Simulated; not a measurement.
# SiC (Moissanite 3C, F-43m): modes against biaxial strain in the (001) plane, part 3 of 3

Wanted: the shifts of the zone-centre modes of SiC (Moissanite 3C, F-43m) with strain.

DFT LDA, scalar-relativistic, plane waves, PAW; PAW set soft_1.

So far, highest optical mode at the zone centre (no LO-TO term) (cm⁻¹): step 4 (modes at rest) 798; step 6 (strain 4 %) 752.

**8. Modes of this member: biaxial strain of -4 % in the (001) plane**

The zone-centre modes follow for biaxial strain of -4 % in the (001) plane, with the response to a field.

input.yaml reads:

```yaml
crystal:
  lattice:
    - [0.0, 2.077952764, 2.2229904845]
    - [2.077952764, 0.0, 2.2229904845]
    - [2.077952764, 2.077952764, 0.0]
  atoms:
    - { symbol: C, position: [0.75, 0.75, 0.75] }
    - { symbol: Si, position: [0.0, 0.0, 0.0] }
kpoints:
  mp_grid: { grid: [12, 12, 12] }
hamiltonian:
  xc: lda
  pseudopotentials: { kind: paw, paw: { folder: soft_1 }, xc_functional: pbe }
scf:
  occupations: { method: fixed }
output:
  eigenvalues: true
phonons:
  method: dfpt
  dielectric: true
  rigid_motions: translations
```

Command:

```
$ dft run input.yaml --threads 4 --pin off --max-ram 10240MiB --backend cpu --events-out ev --progress --plain --runs-dir out
```

Numbers of over 12 decimals in the logs are rounded to 6 here.

The log of the run:

```text
[...]
Crystal: 2 atoms, lattice volume = 19.197 Å³
Basis set: ecut = 420 eV, 371 PW (Γ), exchange–correlation on 48×48×48 points (8 copies of the dense FFT grid, shifted against one another)
Bands: 8, of which v1, the nominal top of the filled ones, is band 4 counted from 1 (3 counted from 0)
Symmetry: 8 space group operations
k-points: 868 of 1728 (irreducible under 1 space group operation, time reversal used)
[...]
optical modes at Γ + LO–TO along q̂ = [1.0000, 0.0000, 0.0000]:
      ω (cm⁻¹)  modes    IR ((D/Å)²/amu)
[...]
optical modes at Γ + LO–TO along q̂ = [0.0000, 1.0000, 0.0000]:
      ω (cm⁻¹)  modes    IR ((D/Å)²/amu)
[...]
857.93      1            22.6154
       1019.04      1            20.6533
  optical modes at Γ + LO–TO along q̂ = [0.0000, 0.0000, 1.0000]:
      ω (cm⁻¹)  modes    IR ((D/Å)²/amu)
        836.27      2            41.3067
       1045.55      1            22.6154
[key lines of the parts left out:]
SCF converged after 8 iterations
Free energy (F): -852.106976 eV
Fermi energy:    10.419674 eV
```

Elapsed: 25 s, on 4 threads of Arm Neoverse V2, shared host; peak memory 0.88 GiB; 93 s of CPU time.

This step gave:

| Property | Result |
| --- | --- |
| sum-rule residual before enforcement | 3.88e-5 eV/Å² |
| miss of the charge sum rule | 5.70e-4 e |
| estimated error of the dielectric tensor | 0.01941 |
| estimated error of the Born charges | 0.009775 e |
| highest optical mode at the zone centre (no LO-TO term) | 857.9 cm⁻¹ |
| lowest optical zone-centre mode | 836.3 cm⁻¹ |
| mean high-frequency dielectric constant | 6.857 |
| largest Born charge (third of the trace) | -2.787 e |
| mean static dielectric constant | 10.18 |
| top of the zone-centre spectrum with the field | 1046 cm⁻¹ |

Without the LO-TO term. Patterns of degenerate modes are one choice out of their space. The modes at Γ (shares of kinetic energy by element, %):

| mode | frequency (cm⁻¹) | symmetry | C % | Si % |
| --- | --- | --- | --- | --- |
| 1 | 0.0 | acoustic | 30 | 70 |
| 2 | 0.0 | acoustic | 30 | 70 |
| 3 | 0.0 | acoustic | 30 | 70 |
| 4 | 836.3 | E | 70 | 30 |
| 5 | 836.3 | E | 70 | 30 |
| 6 | 857.9 | B2 | 70 | 30 |

Transverse modes. Lines of the infrared spectrum (strongest = 100):

| position (cm⁻¹) | label | relative intensity |
| --- | --- | --- |
| 836 | E | 100 |
| 858 | B2 | 55 |

Without the LO-TO term the lowest optical mode is real, 836 cm⁻¹, and the highest lies at 857.9 cm⁻¹.

Between step 4 and this run (strain -4 %) the value for the highest optical mode at the zone centre (no LO-TO term) moves from 798 cm⁻¹ to 858 cm⁻¹ (+8 %).

**9. The series together**

The members are set side by side, also those not shown above.

Stress is positive in compression; energies are extrapolated to zero smearing, and E0 is that at rest; the axis is the normal of the plane; the edges not held and the atoms are relaxed in each cell. State of the crystal along the series:

| strain (%) | in-plane stress (GPa) | free strain along [001] (%) | E - E0 (meV/atom) | gap on mesh (eV) | ε∞ along the axis | ε∞ across the axis, mean | ε0 along the axis | ε0 across the axis, mean | largest Born charge in size, a third of the trace (e) | top mode with the field, highest of q along x, y and z (cm⁻¹) |
| --- | --- | --- | --- | --- | --- | --- | --- | --- | --- | --- |
| -4 | 20.5 | 2.701 | 49.08 | 0.8672 | 7.036 | 6.767 | 10.45 | 10.05 | 2.787 | 1046 |
| -3 | 14.83 | 2.049 | 27.03 | 0.9862 | 6.994 | 6.793 | 10.4 | 10.08 | 2.77 | 1027 |
| -2 | 9.544 | 1.383 | 11.76 | 1.092 | 6.961 | 6.828 | 10.36 | 10.13 | 2.755 | 1009 |
| -1 | 4.609 | 0.7 | 2.882 | 1.197 | 6.937 | 6.87 | 10.32 | 10.21 | 2.742 | 990.7 |
| 0 | -4.44e-5 | 0 | 0 | 1.301 | 6.921 | 6.921 | 10.3 | 10.3 | 2.731 | 973.3 |
| 1 | -4.305 | -0.7182 | 2.768 | 1.132 | 6.912 | 6.98 | 10.29 | 10.42 | 2.723 | 961.6 |
| 2 | -8.329 | -1.455 | 10.82 | 0.9695 | 6.912 | 7.048 | 10.29 | 10.56 | 2.717 | 949.7 |
| 3 | -12.09 | -2.211 | 23.86 | 0.8158 | 6.92 | 7.127 | 10.3 | 10.73 | 2.714 | 937.7 |
| 4 | -15.61 | -2.987 | 41.56 | 0.6698 | 6.937 | 7.216 | 10.32 | 10.93 | 2.714 | 925.5 |

Without the LO-TO term; optical modes are counted from below at rest and tracked from member to member by their patterns, and modes that stay within 0.3 cm⁻¹ of each other stand once; labels, where given, are those at rest; the edges not held and the atoms are relaxed in each cell. Optical modes along the series:

| strain (%) | optical mode 1 T2, singlet (cm⁻¹) | optical mode 2 T2, doublet (cm⁻¹) |
| --- | --- | --- |
| -4 | 857.9 | 836.3 |
| -3 | 842.2 | 827.4 |
| -2 | 827 | 818 |
| -1 | 812.2 | 808.1 |
| 0 | 797.8 | 797.8 |
| 1 | 783.9 | 787 |
| 2 | 770.4 | 775.8 |
| 3 | 757.2 | 764.1 |
| 4 | 744.5 | 751.9 |

Value and slope at zero strain of a cubic (a lower polynomial where under five rows exist) through the rows within 2 % of rest. Slopes at rest:

| mode | frequency (cm⁻¹) | shift per percent of strain (cm⁻¹) | shift per GPa of compressive stress (cm⁻¹) |
| --- | --- | --- | --- |
| optical mode 1 T2, singlet | 797.8 | -14.16 | 3.18 |
| optical mode 2 T2, doublet | 797.8 | -10.56 | 2.37 |

**10. What came out**

| Property | Result |
| --- | --- |
| members | 9 |
| highest optical mode at the zone centre (no LO-TO term), at rest | 797.8 cm⁻¹ |
| biaxial modulus in the (001) plane | 445 GPa |
| optical mode 1 T2, singlet, shift per percent | -14.16 cm⁻¹ |
| optical mode 2 T2, doublet, shift per percent | -10.56 cm⁻¹ |

In words: The stress changes by 4.45 GPa for each percent, a biaxial modulus of 445 GPa in the (001) plane. For each percent the free edge responds with -0.71 %. The strain lowers the symmetry: the level at 797.8 cm⁻¹ splits, into 857.9 and 836.3 cm⁻¹ at -4 %. The fastest shift in the table of slopes is -14.2 cm⁻¹ for each percent (optical mode 1 T2, singlet), or 3.2 cm⁻¹ for each GPa of compressive stress. For small strain, the measured shift of a line that Raman or infrared light can see, divided by its slope, estimates the stress, if the state of stress is of this kind. For infrared-active modes these slopes hold for the transverse lines; longitudinal ones carry the field and shift otherwise. These are harmonic frequencies at zero temperature: anharmonic shifts, linewidths and thermal expansion are left out. The PAW files were made for PBE; the program adapts parts of them to the functional of the run, but their partial waves stay those of PBE, an approximation that was not tested in this session. Only the zone centre was solved, so an instability at another wavevector cannot show here.

[Logs are printed without paths, hosts, clocks, repeated set-up lines and the standing remarks that a program may print on its own settings, such as how far it seeks lower states.]

[Hosts, paths, dates, database ids (printed as entryN), source tags and the programs' standing remarks are cut or masked in the printed files.]
